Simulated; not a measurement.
**Cu2O (Cuprite): a many-body input that goes wrong, and its mend**

A first try at the G0W0 gap of Cu2O (Cuprite), what the program said, and an input that works.

Program: an electronic-structure code. Level of theory: G0W0 on LDA, plane waves, PAW. Results are calculated unless marked as measured.

The database entry behind the starting cell differs from later determinations by our own check (0.1 to 0.3 % short, probably kX units), so it need not match the best structure at ambient conditions.

In doubt: one-shot GW on d or f shells is unsure, so the values of those runs are not to be relied on.

## Step 1: Starting point

Symmetry: Pn-3m, No. 224, cubic system. The conventional cell has a = 4.260 Å, b = 4.260 Å, c = 4.260 Å, α = 90.00°, β = 90.00°, γ = 90.00°. Nearest to Cu lie 2 O at 1.84 Å. Nearest to O lie 4 Cu at 1.84 Å. Farther neighbours and most contacts between anions are not listed.

The cell and positions come from the Crystallography Open Database and are kept as given unless a step says otherwise. The default PAW set here is soft_2. Its files were made with PBE.

## Step 2: First try

File input.yaml:

```yaml
crystal:
  lattice:
    - [4.26, 0.0, 0.0]
    - [0.0, 4.26, 0.0]
    - [0.0, 0.0, 4.26]
  atoms:
    - { symbol: Cu, position: [0.25, 0.25, 0.25] }
    - { symbol: Cu, position: [0.25, 0.75, 0.75] }
    - { symbol: Cu, position: [0.75, 0.75, 0.25] }
    - { symbol: Cu, position: [0.75, 0.25, 0.75] }
    - { symbol: O, position: [0.0, 0.0, 0.0] }
    - { symbol: O, position: [0.5, 0.5, 0.5] }
kpoints:
  mp_grid: { grid: [1, 1, 1] }
hamiltonian:
  xc: lda
scf:
  occupations: { method: fixed }
gw:
  n_empty_bands: 125
  ecut_chi: 80
  qp_bands: [v2, c2]
  qp_kpoints: band_edges
  screening: { model: contour_deformation }
```

Command:

```bash
> dft run input.yaml --threads 3 --pin off --max-ram 92160MiB --backend cuda --events-out ev --progress --plain --runs-dir out --devices 1 --max-vram 13GiB
```

Numbers of over 12 decimals in the logs are rounded to 6 here.

The program printed:

```text
GPUs: using 1 of 1 available (devices: 1).
Engine: dft, x86_64-unknown-linux-gnu
Pseudopotentials: kind: paw
Pseudopotential: Cu, paw, valence charge 19, recommended cutoff 420 eV (normal), Cu.paw
Pseudopotential: O, paw, valence charge 6, recommended cutoff 420 eV (normal), O.paw
Functional definition: SPW92
  exchange = slater_x
  correlation = pw_c
device memory: the entry about to start is reckoned to put 0.6 GiB on a device that reports 46.5 GiB free (of which the cap on the GPU budget leaves the run 13.0 GiB)
GPU FFT provider: cuFFT
GPU libraries: cuBLAS 13.8.2, cuFFT 12.4.0, cuSOLVER 12.3.4
Crystal: 6 atoms, lattice volume = 77.309 Å³
Basis set: ecut = 420 eV, 1503 PW (Γ)
Bands: 53, of which v1, the nominal top of the filled ones, is band 44 counted from 1 (43 counted from 0)
Symmetry: 48 space group operations
Space group: Pn-3m (ITA 224), of the structure as read, at distance tolerance 4.3e-5 Å
k-points: 1
Non-local potential: Cu, projectors of the file, l = 0: 3, l = 1: 2, l = 2: 3, l = 3: 1
Non-local potential: O, projectors of the file, l = 0: 2, l = 1: 2, l = 2: 1
PAW form: soft (Blöchl's): semilocal exchange-correlation on the pseudo side does not see the compensation charge
PAW frozen core: Cu, regenerated for the run's functional, and the local potential with it (the file was generated under x = pbe(κ = 0.804, μ = 0.219515), c = pbe(β = 0.066725))
PAW frozen core: O, regenerated for the run's functional, and the local potential with it (the file was generated under x = pbe(κ = 0.804, μ = 0.219515), c = pbe(β = 0.066725))
PAW one-centre angular grid: Cu, 590 points (default); XC on 64 Gauss nodes
PAW one-centre angular grid: O, 110 points (default); XC on 64 Gauss nodes
Initial density: superposition of atomic densities (neutral atoms: chi_scale 0, normalization atom), corrected by the library's trained network
Initial wavefunctions: pseudopotential atomic-orbital guess
GPU buffer pool allocated for 27000 grid points (all kernels)
GPU transforms: local potential and band sums: pruned to the plane-wave sphere, on 30×30×30
Functional: x = slater, c = lda
SCF iter   1: F=—  HF=-27326.138568 eV  |F-HF|=—  |Δ(HF+E_count)|=         —  Δρ=2.93e-2  dr2=9.33e-1  ethr=1.77e-3  ⟨swp⟩=5.0  Hψ=196  notcnv=0  defer=6
preconditioner: auto → Resta (q_TF=auto, 2.788 Å⁻¹)  ε∞=11.0  [insulator: Δε(μ)=0.528 eV  Ē_g=9.995 eV  n_scr=26 (ndim 8)  ℏωp=31.6 eV  f_vac=0.023  ε∞_Penn≈11.0]
SCF iter   2: F=—  HF=-27325.919820 eV  |F-HF|=—  |Δ(HF+E_count)|=   2.19e-1  Δρ=1.33e-2  dr2=1.75e-1  ethr=1.06e-3  ⟨swp⟩=2.0  Hψ=84  notcnv=0  defer=6
SCF iter   3: F=—  HF=-27325.878637 eV  |F-HF|=—  |Δ(HF+E_count)|=   4.12e-2  Δρ=7.41e-3  dr2=6.48e-2  ethr=1.99e-4  ⟨swp⟩=2.0  Hψ=51  notcnv=0  defer=6
SCF iter   4: F=—  HF=-27325.865529 eV  |F-HF|=—  |Δ(HF+E_count)|=   1.31e-2  Δρ=5.88e-3  dr2=1.40e-2  ethr=7.37e-5  ⟨swp⟩=2.0  Hψ=76  notcnv=0  defer=6
SCF iter   5: F=—  HF=-27325.861660 eV  |F-HF|=—  |Δ(HF+E_count)|=   3.87e-3  Δρ=9.67e-4  dr2=4.62e-4  ethr=1.59e-5  ⟨swp⟩=2.0  Hψ=93  notcnv=0  defer=6
SCF iter   6: F=—  HF=-27325.861495 eV  |F-HF|=—  |Δ(HF+E_count)|=   1.65e-4  Δρ=2.16e-4  dr2=3.07e-5  ethr=5.25e-7  ⟨swp⟩=2.0  Hψ=91  notcnv=0  defer=6
SCF iter   7: F=—  HF=-27325.861504 eV  |F-HF|=—  |Δ(HF+E_count)|=   9.42e-6  Δρ=1.26e-4  dr2=6.98e-6  ethr=3.49e-8  ⟨swp⟩=2.0  Hψ=73  notcnv=0  defer=3
SCF iter   8: F=—  HF=-27325.861506 eV  |F-HF|=—  |Δ(HF+E_count)|=   1.19e-6  Δρ=2.24e-5  dr2=2.84e-7  ethr=7.94e-9  ⟨swp⟩=2.0  Hψ=94  notcnv=0  defer=3
SCF iter   9: F=-27325.861506 eV  HF=-27325.861506 eV  |F-HF|=7.00e-9  |Δ(HF+E_count)|=   1.05e-7  Δρ=8.86e-6  dr2=5.26e-8  ethr=1.14e-10  ⟨swp⟩=9.0  Hψ=169  notcnv=0
SCF 1 converged in 9 iterations: F = -27325.861506 eV  dr2 = 5.26e-8
[...]
device memory: the entry about to start is reckoned to put 0.8 GiB on a device that reports 45.9 GiB free (of which the cap on the GPU budget leaves the run 13.0 GiB)
NSCF: frozen V_eff on 1 k-points
[...]
device memory: the entry about to start is reckoned to put 1.1 GiB on a device that reports 44.3 GiB free (of which the cap on the GPU budget leaves the run 13.0 GiB)
NSCF: frozen V_eff on 1 k-points
G₀W₀ screening: q 1/1
G₀W₀ self-energy: k 1/1
device memory: the entry about to start is reckoned to put 0.5 GiB on a device that reports 47.5 GiB free (of which the cap on the GPU budget leaves the run 13.0 GiB)
NSCF: frozen V_eff on 1 k-points
device memory: the entry about to start is reckoned to put 0.5 GiB on a device that reports 47.5 GiB free (of which the cap on the GPU budget leaves the run 13.0 GiB)
NSCF: frozen V_eff on 1 k-points
device memory: the entry about to start is reckoned to put 0.5 GiB on a device that reports 47.3 GiB free (of which the cap on the GPU budget leaves the run 13.0 GiB)
NSCF: frozen V_eff on 1 k-points
SCF converged after 9 iterations
Free energy (F): -27325.861506 eV
Harris-Foulkes:  -27325.861506 eV  (|F-HF|=7.00e-9)
Internal energy: -27325.861506 eV  (E = F + TS)
E sigma→0 (E₀):  -27325.861506 eV
Fermi energy:    10.992681 eV
--- Per-component energies (eV) ---
  E_band       = -1807.134427
  E_kinetic    = 1555.298931
  E_local      = -19802.484551  (includes V_loc(G=0)·N_el)
  E_nonlocal   = 1707.165500
  E_hartree    = 8644.629621
  E_xc         = -494.347932
  E_vxc        = -639.512125  (∫ρ·V_xc dr)
  E_paw        = -6687.862415  (= ΣΔE_a)
  E_vpaw       = -1916.901127  (= ΣTr[D̂ρ^β])
  E_aug_tail   = 0.006007  (compensation charges beyond the density's cutoff)
  E_ewald      = -12250.259150
  E_core_change = 1.992483  (= ΣΔE_core)
  E_smearing   = -0.000000  (= −TS)
  E_closure    = 0.000000  (closes the sum)
  Σ components = -27325.861506   (vs F -27325.861506, Δ=0.00e0)
--- Band table (eV) ---
  k-point 0: bands = [... 40 lower, 9.3199, 10.9927, 10.9927, 10.9927, 11.5432, 11.6654, 11.6654, 18.8026, ... 5 higher]
--- G₀W₀: contour deformation, 8 samples at zero and on the imaginary axis and 1 off it, 1 q-point, 125 empty bands' worth ---
  eigenvalues of the whole cell's RPA ε∞ on this k-mesh (on a slab, of 1 + 4πα/V) = 924.5828, 924.5828, 924.5828; static W/v taken at q = 0 is 0.001082
  bands read: the sum over 169 bands ends inside a degenerate multiplet in 1 slot, whose members it reads at an even weight; the widest, k=0: bands 169 to 171 (counted from 1) at 1/3 each
  gw.qp_kpoints: band_edges: 1 of 1 stored k-point solved, in 1 pass; an edge of the gap read off the rows below is read off those points alone
    ik  band        ε_KS         Σx   Σc(E_QP)       V_xc       Z   E_QP_lin       E_QP  E_QP is
     0    43     10.9927   -41.3990     7.6327   -33.8884  0.6763    11.1144    11.1148  root
     0    44     10.9927   -41.3990     7.6327   -33.8884  0.6763    11.1144    11.1148  root
     0    45     11.5432   -29.9935    -3.2135   -33.8006  0.6794    12.1265    12.1367  root
     0    46     11.6654    -4.7482    -5.9322   -10.5821  0.7939    11.5672    11.5671  root
```

Wall time 6.4 s (1 × NVIDIA H100 80GB HBM3 (shared by 6 runs) with 3 threads of AMD EPYC 7R13 (Zen 3), shared host); peak memory 1 GiB.

Q: What is the fault?

The run ended normally, though the input holds a fault or crude settings.

The fault: G0W0 on a mesh far too coarse. So few points can't sample the density or the screening, and the band edges may lie elsewhere in the zone.

It printed a gap of 0.45 eV, which is an artefact of the settings.

## Step 3: A better input

G0W0 replaces the xc potential by the self-energy, built once from these orbitals. Only a window of levels is corrected, while the sums run over the empty bands that the input names.

input.yaml: that of step 2 with these lines changed.

```diff
@@ -13,3 +13,3 @@
 kpoints:
-  mp_grid: { grid: [1, 1, 1] }
+  mp_grid: { grid: [4, 4, 4] }
 hamiltonian:
@@ -19,4 +19,4 @@
 gw:
-  n_empty_bands: 125
-  ecut_chi: 80
+  n_empty_bands: 284
+  ecut_chi: 138
   qp_bands: [v2, c2]
```

The program printed:

```text
GPUs: using 1 of 1 available (devices: 1).
[...]
GPU FFT provider: cuFFT
GPU libraries: cuBLAS 13.8.2, cuFFT 12.4.0, cuSOLVER 12.3.4
Crystal: 6 atoms, lattice volume = 77.309 Å³
Basis set: ecut = 420 eV, 1503 PW (Γ)
Bands: 53, of which v1, the nominal top of the filled ones, is band 44 counted from 1 (43 counted from 0)
Symmetry: 48 space group operations
[...]
k-points: 10 of 64
[...]
GPU buffer pool allocated for 27000 grid points (all kernels)
[...]
SCF iter   1: F=—  HF=-27330.521978 eV  |F-HF|=—  |Δ(HF+E_count)|=         —  Δρ=2.32e-2  dr2=2.48e-1  ethr=1.77e-3  ⟨swp⟩=4.8  Hψ=1717  notcnv=0  defer=61
[...]
SCF iter   8: F=-27330.460432 eV  HF=-27330.460432 eV  |F-HF|=3.14e-9  |Δ(HF+E_count)|=   6.67e-8  Δρ=3.90e-6  dr2=1.09e-8  ethr=1.14e-10  ⟨swp⟩=8.2  Hψ=1678  notcnv=0
SCF 1 converged in 8 iterations: F = -27330.460432 eV  dr2 = 1.09e-8
[...]
0    43     10.5412   -41.0392     6.3056   -34.7248  0.6601    10.5325    10.5325  root
     0    44     10.5412   -41.0392     6.3056   -34.7248  0.6601    10.5325    10.5325  root
     0    45     11.0787   -31.0390    -1.5527   -33.4256  0.6777    11.9340    11.9127  root
     0    46     11.7399    -6.9296    -3.6208   -10.8428  0.7701    12.0346    12.0322  root
     1    43     10.3877   -40.7790     6.2923   -34.4873  0.6569    10.3883    10.3883  root
     1    44     10.3877   -40.7790     6.2923   -34.4873  0.6569    10.3883    10.3883  root
     1    45     11.6062   -28.2349    -2.0757   -31.1167  0.6849    12.4354    12.4123  root
     1    46     12.6618   -10.1361    -3.3249   -13.7890  0.7558    12.9931    12.9898  root
[...]
9    43      9.9741   -41.5416     7.1285   -34.3285  0.6467     9.8891     9.8894  root
     9    44      9.9741   -41.5416     7.1285   -34.3285  0.6467     9.8891     9.8894  root
     9    45     12.9559    -9.2536    -3.8635   -13.5911  0.7475    13.4387    13.4300  root
     9    46     12.9559    -9.2536    -3.8635   -13.5911  0.7475    13.4387    13.4300  root
[key lines of the parts left out:]
SCF converged after 8 iterations
Free energy (F): -27330.460432 eV
Fermi energy:    10.541235 eV
```

Elapsed: 22 s, on 1 × NVIDIA H100 80GB HBM3 (shared by 6 runs) with 3 threads; peak memory 1.3 GiB.

Numbers from this step:

```
bands summed                                 : 328
RPA ε∞ on this mesh (eigenvalues)            : 11.38, 11.38, 11.38
plane waves in the screening matrix          : 257
q-points in the mesh                         : 64
G0W0 gap on the mesh                         : 1.380 eV
k of the valence top                         : 0, 0, 0
k of the conduction bottom                   : 0, 0, 0
starting gap on the mesh                     : 0.5375 eV
Z at the valence top                         : 0.6601
Z at the conduction bottom                   : 0.6777
least direct G0W0 gap on the computed points : 1.380 eV
```

The gap on the mesh goes from 0.54 eV to 1.38 eV, a correction of +0.84 eV. Between the two edge states, bare exchange in place of the xc potential would open the gap by 8.70 eV, and correlation takes back 7.86 eV.

## Step 4: Results

| Property | Result |
| --- | --- |
| first try | converged after 6.4 s |
| better run | G0W0 gap on the mesh 1.38 eV (4×4×4 mesh, 284 empty bands, screening to 138 eV) |

In words: The second run differs in: mesh, empty bands and screening cutoff (eV). Bands and cutoff are finite, so the gap is not at the basis limit. The miss can reach some tenths of an eV and take either sign; the mesh is an error of its own. The 4×4×4 mesh is coarse for this cell (its supercell is 17 Å along the shortest edge). The RPA ε∞ on it, from the LDA start, is 11.38; such meshes misread the long-range screening, most where the gap is narrow. A d shell, filled or nearly so, lies near the gap. One-shot GW converges very slowly in bands there, not always from below, and on a semilocal start the gap tends to come out low; starts rich in exact exchange can overshoot instead.

[Paths, hosts, dates, memory and timing lines, banners, echoed tables and standing remarks are left out of the program output.]

[Logs are printed without paths, hosts, clocks, repeated set-up lines and the standing remarks that a program may print on its own settings, such as how far it seeks lower states.]

[Runs of the session that timed out or met a known fault of the program may be left out.]

[Cells called generated may have been cut or substituted from an entry of the Crystallography Open Database or the Materials Project.]

[Hosts, paths, dates, database ids (printed as entryN), source tags and the programs' standing remarks are cut or masked in the printed files.]
